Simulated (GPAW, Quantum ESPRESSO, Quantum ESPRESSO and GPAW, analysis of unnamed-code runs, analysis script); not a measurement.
**Do two programs agree on Ge_Al in AlP (F-43m)? (Quantum ESPRESSO and GPAW)**

Aim: the levels of Ge_Al in AlP (F-43m) from two independent programs, on the same model: a cell of 54 host atoms with 1 Al taken out and 1 Ge put in. One script applies the same correction to both.

Program: Quantum ESPRESSO and GPAW. Level of theory: two programs on one cell. Results are calculated unless marked as measured.

### Step 1. Set-up

The cell holds 54 atoms: 26 Al, 27 P and 1 Ge. Its edges and angles: a = 11.598 Å, b = 11.598 Å, c = 11.598 Å, α = 60.0°, β = 60.0°, γ = 60.0°. It derives from AlP (space group F-43m). Nearest the centre at fractional (0.333, 0.667, 0.667): Ge35 at 0.00 Å, P30 at 2.37 Å, P34 at 2.37 Å, P18 at 2.37 Å, P36 at 2.37 Å, Al47 at 3.87 Å, Al51 at 3.87 Å, Al53 at 3.87 Å.

As a file:

```
CELL_PARAMETERS angstrom
0.00000 8.20136 8.20136
8.20136 0.00000 8.20136
8.20136 8.20136 0.00000
ATOMIC_POSITIONS crystal
Al 0.00000 0.00000 0.00000
P 0.08333 0.08333 0.08333
Al 0.00000 0.00000 0.33333
P 0.08333 0.08333 0.41667
Al 0.00000 0.00000 0.66667
P 0.08333 0.08333 0.75000
Al 0.00000 0.33333 0.00000
P 0.08333 0.41667 0.08333
Al 0.00000 0.33333 0.33333
P 0.08333 0.41667 0.41667
Al 0.00000 0.33333 0.66667
P 0.08333 0.41667 0.75000
Al 0.00000 0.66667 0.00000
P 0.08333 0.75000 0.08333
Al 0.00000 0.66667 0.33333
P 0.08333 0.75000 0.41667
Al 0.00000 0.66667 0.66667
P 0.08333 0.75000 0.75000
Al 0.33333 0.00000 0.00000
P 0.41667 0.08333 0.08333
Al 0.33333 0.00000 0.33333
P 0.41667 0.08333 0.41667
Al 0.33333 0.00000 0.66667
P 0.41667 0.08333 0.75000
Al 0.33333 0.33333 0.00000
P 0.41667 0.41667 0.08333
Al 0.33333 0.33333 0.33333
P 0.41667 0.41667 0.41667
Al 0.33333 0.33333 0.66667
P 0.41667 0.41667 0.75000
Al 0.33333 0.66667 0.00000
P 0.41667 0.75000 0.08333
Al 0.33333 0.66667 0.33333
P 0.41667 0.75000 0.41667
Ge 0.33333 0.66667 0.66667
P 0.41667 0.75000 0.75000
Al 0.66667 0.00000 0.00000
P 0.75000 0.08333 0.08333
Al 0.66667 0.00000 0.33333
P 0.75000 0.08333 0.41667
Al 0.66667 0.00000 0.66667
P 0.75000 0.08333 0.75000
Al 0.66667 0.33333 0.00000
P 0.75000 0.41667 0.08333
Al 0.66667 0.33333 0.33333
P 0.75000 0.41667 0.41667
Al 0.66667 0.33333 0.66667
P 0.75000 0.41667 0.75000
Al 0.66667 0.66667 0.00000
P 0.75000 0.75000 0.08333
Al 0.66667 0.66667 0.33333
P 0.75000 0.75000 0.41667
Al 0.66667 0.66667 0.66667
P 0.75000 0.75000 0.75000
```

The host's dielectric constants go in as inputs: 8.58 for the electrons alone, 10.80 with the ions, from a response run on this crystal (DFPT, PBEsol, ph.x of Quantum ESPRESSO) at that run's own cell.

The cell's shortest repeat is 11.6 Å.

### Step 2. Quantum ESPRESSO: the charge states

Each charge needs its own total energy at its own relaxed structure. The first state starts from small random displacements of the atoms near the defect, and the others from the structure of a charge already relaxed. A uniform background keeps charged cells neutral.

Method: Quantum ESPRESSO plane-wave DFT, PBEsol, GBRV 1.5 PBEsol potentials. One state in full; the table below says how the others differ.

Input file pw.in:

```
&CONTROL
  calculation = 'relax'
  prefix = 'pwscf'
  outdir = './tmp'
  pseudo_dir = './pseudo'
  tprnfor = .true.
  disk_io = 'low'
  nstep = 70
  forc_conv_thr = 0.00097
  etot_conv_thr = 0.0001
/
&SYSTEM
  ibrav = 0
  nat = 54
  ntyp = 3
  ecutwfc = 40
  ecutrho = 324
  nbnd = 117
  occupations = 'fixed'
  tot_charge = 1
  nosym = .true.
/
&ELECTRONS
  conv_thr = 5d-08
  electron_maxstep = 100
  mixing_beta = 0.5
/
&IONS
  ion_dynamics = 'bfgs'
/
ATOMIC_SPECIES
Al    26.9815 al_pbesol_v1.uspp.F.UPF
P     30.9738 p_pbesol_v1.5.uspp.F.UPF
Ge    72.6300 ge_pbesol_v1.4.uspp.F.UPF
CELL_PARAMETERS angstrom
   0.0000000000    8.2013631476    8.2013631476
   8.2013631476    0.0000000000    8.2013631476
   8.2013631476    8.2013631476    0.0000000000
ATOMIC_POSITIONS crystal
Al     0.0000000000    0.0000000000    0.0000000000
P      0.0833333334    0.0833333334    0.0833333334
[... 14 atom lines left out ...]
Al     0.0000000000    0.6666666667    0.6666666667
P      0.0795700087    0.7521402304    0.7478868698
[... 4 atom lines left out ...]
Al     0.3333333333    0.0000000000    0.6666666667
[... 5 atom lines left out ...]
Al     0.3333333333    0.3333333333    0.6666666667
P      0.4216801486    0.4134876898    0.7494322419
[... 2 atom lines left out ...]
Al     0.3333333333    0.6666666667    0.3333333333
P      0.4188414417    0.7532268924    0.4158940972
Ge     0.3381750364    0.6660432316    0.6660475393
P      0.4182519334    0.7521058798    0.7447333297
[... 10 atom lines left out ...]
Al     0.6666666667    0.3333333333    0.6666666667
[... 3 atom lines left out ...]
Al     0.6666666667    0.6666666667    0.3333333333
[... 1 atom line left out ...]
Al     0.6666666667    0.6666666667    0.6666666667
P      0.7500000000    0.7500000000    0.7500000000
K_POINTS crystal
1
0.25 0.25 0.25 1.0
```

Input file pp_potential.in:

```
&INPUTPP
  prefix = 'pwscf'
  outdir = './tmp'
  filplot = 'potential.dat'
  plot_num = 11
/
&PLOT
  nfile = 1
  filepp(1) = 'potential.dat'
  iflag = 3
  output_format = 6
  fileout = 'potential.cube'
/
```

On the command line:

```bash
> OMP_NUM_THREADS=1 mpirun -n 8 pw.x -in pw.in > pw.out
> OMP_NUM_THREADS=1 mpirun -n 8 pp.x -in pp_potential.in > pp_potential.out
```

The program printed:

```text
[shortened: banners, details of potentials and solvers, and blank lines are left out]
     bravais-lattice index     =            0
     lattice parameter (alat)  =      21.9179  a.u.
     unit-cell volume          =    7445.3432 (a.u.)^3
     number of atoms/cell      =           54
     number of atomic types    =            3
     number of electrons       =       226.00
     number of Kohn-Sham states=          117
     kinetic-energy cutoff     =      40.0000  Ry
     charge density cutoff     =     324.0000  Ry
     scf convergence threshold =      5.0E-08
     mixing beta               =       0.5000
     number of iterations used =            8  plain     mixing
     energy convergence thresh.=      1.0E-04
     force convergence thresh. =      9.7E-04
     Exchange-correlation= SLA  PW   PSX  PSC
                           (   1   4  10   8   0   0   0)
     nstep                     =           70
     crystal axes: (cart. coord. in units of alat)
               a(1) = (   0.000000   0.707107   0.707107 )
[...]
total energy              =    -806.64533558 Ry
     estimated scf accuracy    <          2.8E-09 Ry
     iteration #  7     ecut=    40.00 Ry     beta= 0.50
[...]
k = 0.1768 0.1768 0.1768 ( 31782 PWs)   bands (ev):
   -19.5790 -19.5716 -19.5713 -19.5440 -19.5439  -6.8105  -6.1182  -5.7151
[...]
highest occupied, lowest unoccupied level (ev):     4.9756    6.5705
!    total energy              =    -806.64533558 Ry
     estimated scf accuracy    <          1.2E-10 Ry
[...]
convergence has been achieved in   7 iterations
     Forces acting on atoms (cartesian axes, Ry/au):
     atom    1 type  1   force =     0.00029200   -0.00028389    0.00016003
[...]
Total force =     0.003736     Total SCF correction =     0.000019
[...]
bfgs converged in   8 scf cycles and   7 bfgs steps
[...]
End of BFGS Geometry Optimization
     Final energy             =    -806.6453355835 Ry
[...]
ATOMIC_POSITIONS (crystal)
Al              -0.0004983822        0.0003241367        0.0004974619
[...]
JOB DONE.
```

It took 7.5 min on 8 MPI ranks of Arm Neoverse V1, shared host; peak memory 4 GiB.

The runs, on 8 MPI ranks of Arm Neoverse V1, shared host:

| charge | moment held (μB) | k-points | occupations | outcome | force calls | largest force component (eV/Å) | time |
| --- | --- | --- | --- | --- | --- | --- | --- |
| +1 | no spin | one point at (¼, ¼, ¼) | fixed | converged | 8 | 0.020 | 7.5 min |
| +1 | no spin | 2×2×2 shifted by half a step | fixed | converged | 1 | 0.080 | 3.1 min |
| 0 | 1 | one point at (¼, ¼, ¼) | fixed | converged | 11 | 0.022 | 18 min |
| 0 | 1 | 2×2×2 shifted by half a step | fixed | converged | 1 | 0.22 | 6.8 min |

### Step 3. GPAW: the charge states

Each charge needs its own total energy at its own relaxed structure. GPAW starts from the structures that Quantum ESPRESSO relaxed in the same cell. A uniform background keeps charged cells neutral.

Method: GPAW plane-wave PAW DFT, PBEsol. One state in full; the table below says how the others differ.

Input file run.py:

```python
import numpy as np
from ase.io import read, write
from ase.parallel import parprint, world
from gpaw import GPAW, PW
from gpaw import setup_paths
from ase.optimize import BFGS

setup_paths.insert(0, '.')
atoms = read('POSCAR')
calc = GPAW(mode=PW(550),
            xc='PBEsol',
            kpts=[[0.25, 0.25, 0.25]],
            charge=1,
            occupations={'name': 'fermi-dirac', 'width': 0.001},
            nbands=116,
            convergence={'density': 1e-05, 'forces': 0.001},
            maxiter=150,
            symmetry='off',
            txt='gpaw.txt')
atoms.calc = calc
opt = BFGS(atoms, trajectory='relax.traj', logfile='-')
done = opt.run(fmax=0.025, steps=80)
parprint('Converged:', done)
energy = atoms.get_potential_energy()
forces = atoms.get_forces()
parprint(f'Energy: {energy:.6f} eV, largest force {np.linalg.norm(forces, axis=1).max():.4f} eV/A')
calc.write('gs.gpw')
write('final.xyz', atoms)
for s in range(calc.get_number_of_spins()):
    parprint('Levels (eV), spin', s, calc.get_eigenvalues(kpt=0, spin=s)[-16:].round(3))
field = calc.get_electrostatic_potential()
if world.rank == 0:
    np.save('potential.npy', field)
field = calc.get_pseudo_density()
if world.rank == 0:
    np.save('density.npy', field)
```

Input file POSCAR:

```
Al P  Al P  Al P  Al P  Al P  Al P  Al P  Al P  Al P  Al P  Al P  Al P  Al P  Al P  Al P  Al P  Al P  Ge P  Al P  Al P  Al P  Al P  Al P  Al P  Al P  Al P  Al P 
 1.0000000000000000
     0.0000000000000000    8.2013631478790092    8.2013631478790092
     8.2013631478790092    0.0000000000000000    8.2013631478790092
     8.2013631478790092    8.2013631478790092    0.0000000000000000
 Al  P   Al  P   Al  P   Al  P   Al  P   Al  P   Al  P   Al  P   Al  P   Al  P   Al  P   Al  P   Al  P   Al  P   Al  P   Al  P   Al  P   Ge  P   Al  P   Al  P   Al  P   Al  P   Al  P   Al  P   Al  P   Al  P   Al  P  
   1   1   1   1   1   1   1   1   1   1   1   1   1   1   1   1   1   1   1   1   1   1   1   1   1   1   1   1   1   1   1   1   1   1   1   1   1   1   1   1   1   1   1   1   1   1   1   1   1   1   1   1   1   1
Direct
 -0.0004983821529227  0.0003241366837310  0.0004974619310783
  0.0831822881913805  0.0834619195162570  0.0834531109390573
[... 2 atom lines left out ...]
  0.0004060603691847  0.0025867176226581  0.6649219719636336
[... 7 atom lines left out ...]
  0.0004818893591738  0.6652607358925398  0.0019986867511901
[... 4 atom lines left out ...]
  0.0858832255998551  0.7489933327060433  0.7484656960392746
[... 2 atom lines left out ...]
  0.3316032050078134  0.0033377012233281  0.3333373846100172
[... 3 atom lines left out ...]
  0.3319078096270038  0.3335651021607944  0.0025559917745442
[... 3 atom lines left out ...]
  0.3317850596564890  0.3337140305037797  0.6648174141672538
  0.4166147462428048  0.4183946094544867  0.7489056946492419
  0.3318325115707640  0.6652193742397896  0.0025932508666944
[... 1 atom line left out ...]
  0.3318952739386479  0.6651668687091555  0.3336709407433999
  0.4163532735885703  0.7495971534453749  0.4182898548232030
  0.3341424494110335  0.6666973633780359  0.6666148963634885
  0.4168881176169705  0.7502074205335658  0.7491826069630648
[... 17 atom lines left out ...]
  0.7499664628661331  0.7505651645866798  0.7505615226803704
```

On the command line:

```bash
> gpaw-setup -f PBEsol Al Ge P
> OMP_NUM_THREADS=1 mpirun -n 8 gpaw python run.py > stdout
```

The program printed:

```text
[shortened: banners, details of potentials and solvers, and blank lines are left out]
Input parameters:
  mode=PW(ecut=550.0),
  charge=1,
  convergence={'density': 1e-05, 'forces': 0.001},
  kpts=KPoints(kpts=array([[0.25, 0.25, 0.25]])),
  maxiter=150,
  nbands=116,
  occupations=Occupations(name='fermi-dirac', width=0.001),
  symmetry=Symmetry(point_group=False, time_reversal=False),
  xc=XC(name='PBEsol')
Atoms  # Å, Bohr magnetons
|    | symbol |         x |         y |         z |    initial magnetic moments |
|  0 |     Al |  0.006738 | -0.000008 | -0.001429 | ( 0.0000,  0.0000,  0.0000) |
[...]
Unit cell  # Å
| periodic |        x |        y |        z |   lengths |    angles |
|      yes | 0.000000 | 8.201363 | 8.201363 | 11.598479 | 60.000000 |
|      yes | 8.201363 | 0.000000 | 8.201363 | 11.598479 | 60.000000 |
|      yes | 8.201363 | 8.201363 | 0.000000 | 11.598479 | 60.000000 |
Number of symmetries: 1
[...]
Fermi level: 5.249
[...]
| band index |      eig [eV] | occ [0-2] |
|          0 |        -7.593 |     2.000 |
[...]
Gap: 1.601 eV
[...]
Forces  # eV/Ang
|        x |        y |        z |
|  0.00721 | -0.00758 |  0.00383 |  # Al   0
[...]
SCF iterations
|iter     | |      energy | eigst |  dens |force |
[...]
Converged in 9 steps
[...]
Energy contributions relative to reference atoms: (reference = -479145.157894)
Energy contributions:
  Kinetic:         371.898362
  Coulomb:        -335.194356
  Zero:             -0.511165
  External:          0.000000
  Xc:             -331.980341
  Entropy:          -0.000000
[...]
Free energy:    -295.787500
  Extrapolated:   -295.787500
[...]
Fermi level: 5.249
[...]
| band index |      eig [eV] | occ [0-2] |
|          0 |        -7.582 |     2.000 |
[...]
Gap: 1.595 eV
[...]
Forces  # eV/Ang
|        x |        y |        z |
| -0.00152 |  0.00041 |  0.00219 |  # Al   0
[key lines of the parts left out:]
dipole moment: (-319.767253, -237.092736, -236.522278)  # |e|*Ang
```

The runs, on 8 MPI ranks of Arm Neoverse V1, shared host:

| charge | moment held (μB) | k-points | occupations | outcome | force calls | largest force component (eV/Å) |
| --- | --- | --- | --- | --- | --- | --- |
| +1 | no spin | one point at (¼, ¼, ¼) | 0.001 eV wide | converged | 3 | 0.020 |
| +1 | no spin | 2×2×2 shifted by half a step | 0.001 eV wide | converged | 1 | 0.068 |
| 0 | 1 | one point at (¼, ¼, ¼) | 0.001 eV wide | converged | 5 | 0.012 |
| 0 | 1 | 2×2×2 shifted by half a step | 0.001 eV wide | converged | 1 | 0.22 |

### Step 4. Corrections

A charged cell interacts with its periodic copies and the background. The energy of a point charge, screened by the host's static dielectric constant, removes the leading part. The potential at far atoms (Gaussian weight of 0.7 Å), less the host's and less the model's, gives a shift, which enters times the charge. Each program has its own host run, band edges and elemental references.

Quantum ESPRESSO, by state, in eV:

| charge | moment (μB) | energy over the host, electrons at the valence top | point-charge term | shift at far sites | its spread | correction |
| --- | --- | --- | --- | --- | --- | --- |
| +1 | 0 | -2809.79 | 0.186 | 0.059 | 0.014 | 0.246 |
| 0 | 1 | -2808.06 | 0.000 | 0.104 | 0.033 | 0.000 |

GPAW, by state, in eV:

```
charge  moment (μB)  energy over the host, electrons at the valence top  point-charge term  shift at far sites  its spread  correction
    +1            0                                              -0.672              0.186               0.019       0.013       0.205
     0            1                                               1.010              0.000               0.066       0.025       0.000
```

### Step 5. Side by side

Gap and levels in eV, each from its own valence top; in brackets without the correction:

| program | gap | (+1/0) |
| --- | --- | --- |
| Quantum ESPRESSO | 1.450 | 1.480 (1.726) |
| GPAW | 1.446 | 1.477 (1.682) |

Formation energies in eV, Fermi level at the valence top, the exchanged atoms taken from or given to their elements:

```
charge  Quantum ESPRESSO   GPAW  difference
    +1             0.381  0.360      -0.021
     0             1.861  1.836      -0.025
```

### Step 6. Summary of results

```yaml
difference_in_the_gap: 0.004 eV
largest_difference_in_a_level: 0.003 eV
largest_difference_in_a_formation_energy: 0.025 eV
```

What this shows: The corrected levels differ by at most 0.003 eV, the gaps by 0.004 eV and the formation energies by 0.025 eV. Quantum ESPRESSO gives no stable level inside the gap between charges 0 and +1, with (+1/0) at 1.48 (just past the conduction bottom) eV from the valence top, in a gap of 1.45 eV (charges 0 to +1 were run). GPAW gives no stable level inside the gap between charges 0 and +1, with (+1/0) at 1.48 (just past the conduction bottom) eV from the valence top, in a gap of 1.45 eV (charges 0 to +1 were run). From the first structures the second relaxations gained at most 0.001 eV. The remarks that follow take the numbers of Quantum ESPRESSO. Of the steps between neighbouring charges, (+1/0) (1.48 eV) lies outside the gap. Where such a step puts a carrier into a host band, it costs more at these k-points than at the band edge (no band-filling term is applied), and its value means little; where the carrier stays bound, the too small gap or a large relaxation puts the step outside. (+1/0) lies within 0.15 eV of a band edge, inside the error of the method. At the relaxations' single k-point the defect-free supercell missed the unit cell's energy by 0.09 eV an atom, so the energies were taken again on a 2×2×2 mesh, where forces reach 0.22 eV/Å: the structures are not quite minima there. Under P-rich conditions the lowest formation energy of the charges run is negative for Fermi levels from 0.00 to 0.76 eV. The foreign element is taken from its own standard phase; compounds that it forms with the host's elements would lower its chemical potential, for oxides and fluorides by several eV, and raise these energies as much. Core time for the states listed: 4.7 h with Quantum ESPRESSO, the first from displaced ideal sites and the others chained to it, on shared hosts. Agreement tests the programs, not the model: both share the functional, the cell, the sampling and the correction. What this leaves open: PBEsol makes the gap too small and tends to spread out bound carriers; force components of up to 0.22 eV/Å remain in a run at the final settings.

[Logs are printed without paths, hosts, clocks, repeated set-up lines and the standing remarks that a program may print on its own settings, such as how far it seeks lower states.]

[Hosts, paths, dates, database ids (printed as entryN), source tags and the programs' standing remarks are cut or masked in the printed files.]

[Where a table of states has a column of steps, it counts the stored structures, which are thinned; the runs took as many ionic steps or more.]

[For some hosts the program warned that the k-mesh of the response run may be too coarse for force constants and the static dielectric constant; such warnings are not shown here.]

[This study's Quantum ESPRESSO runs used version 7.5.]
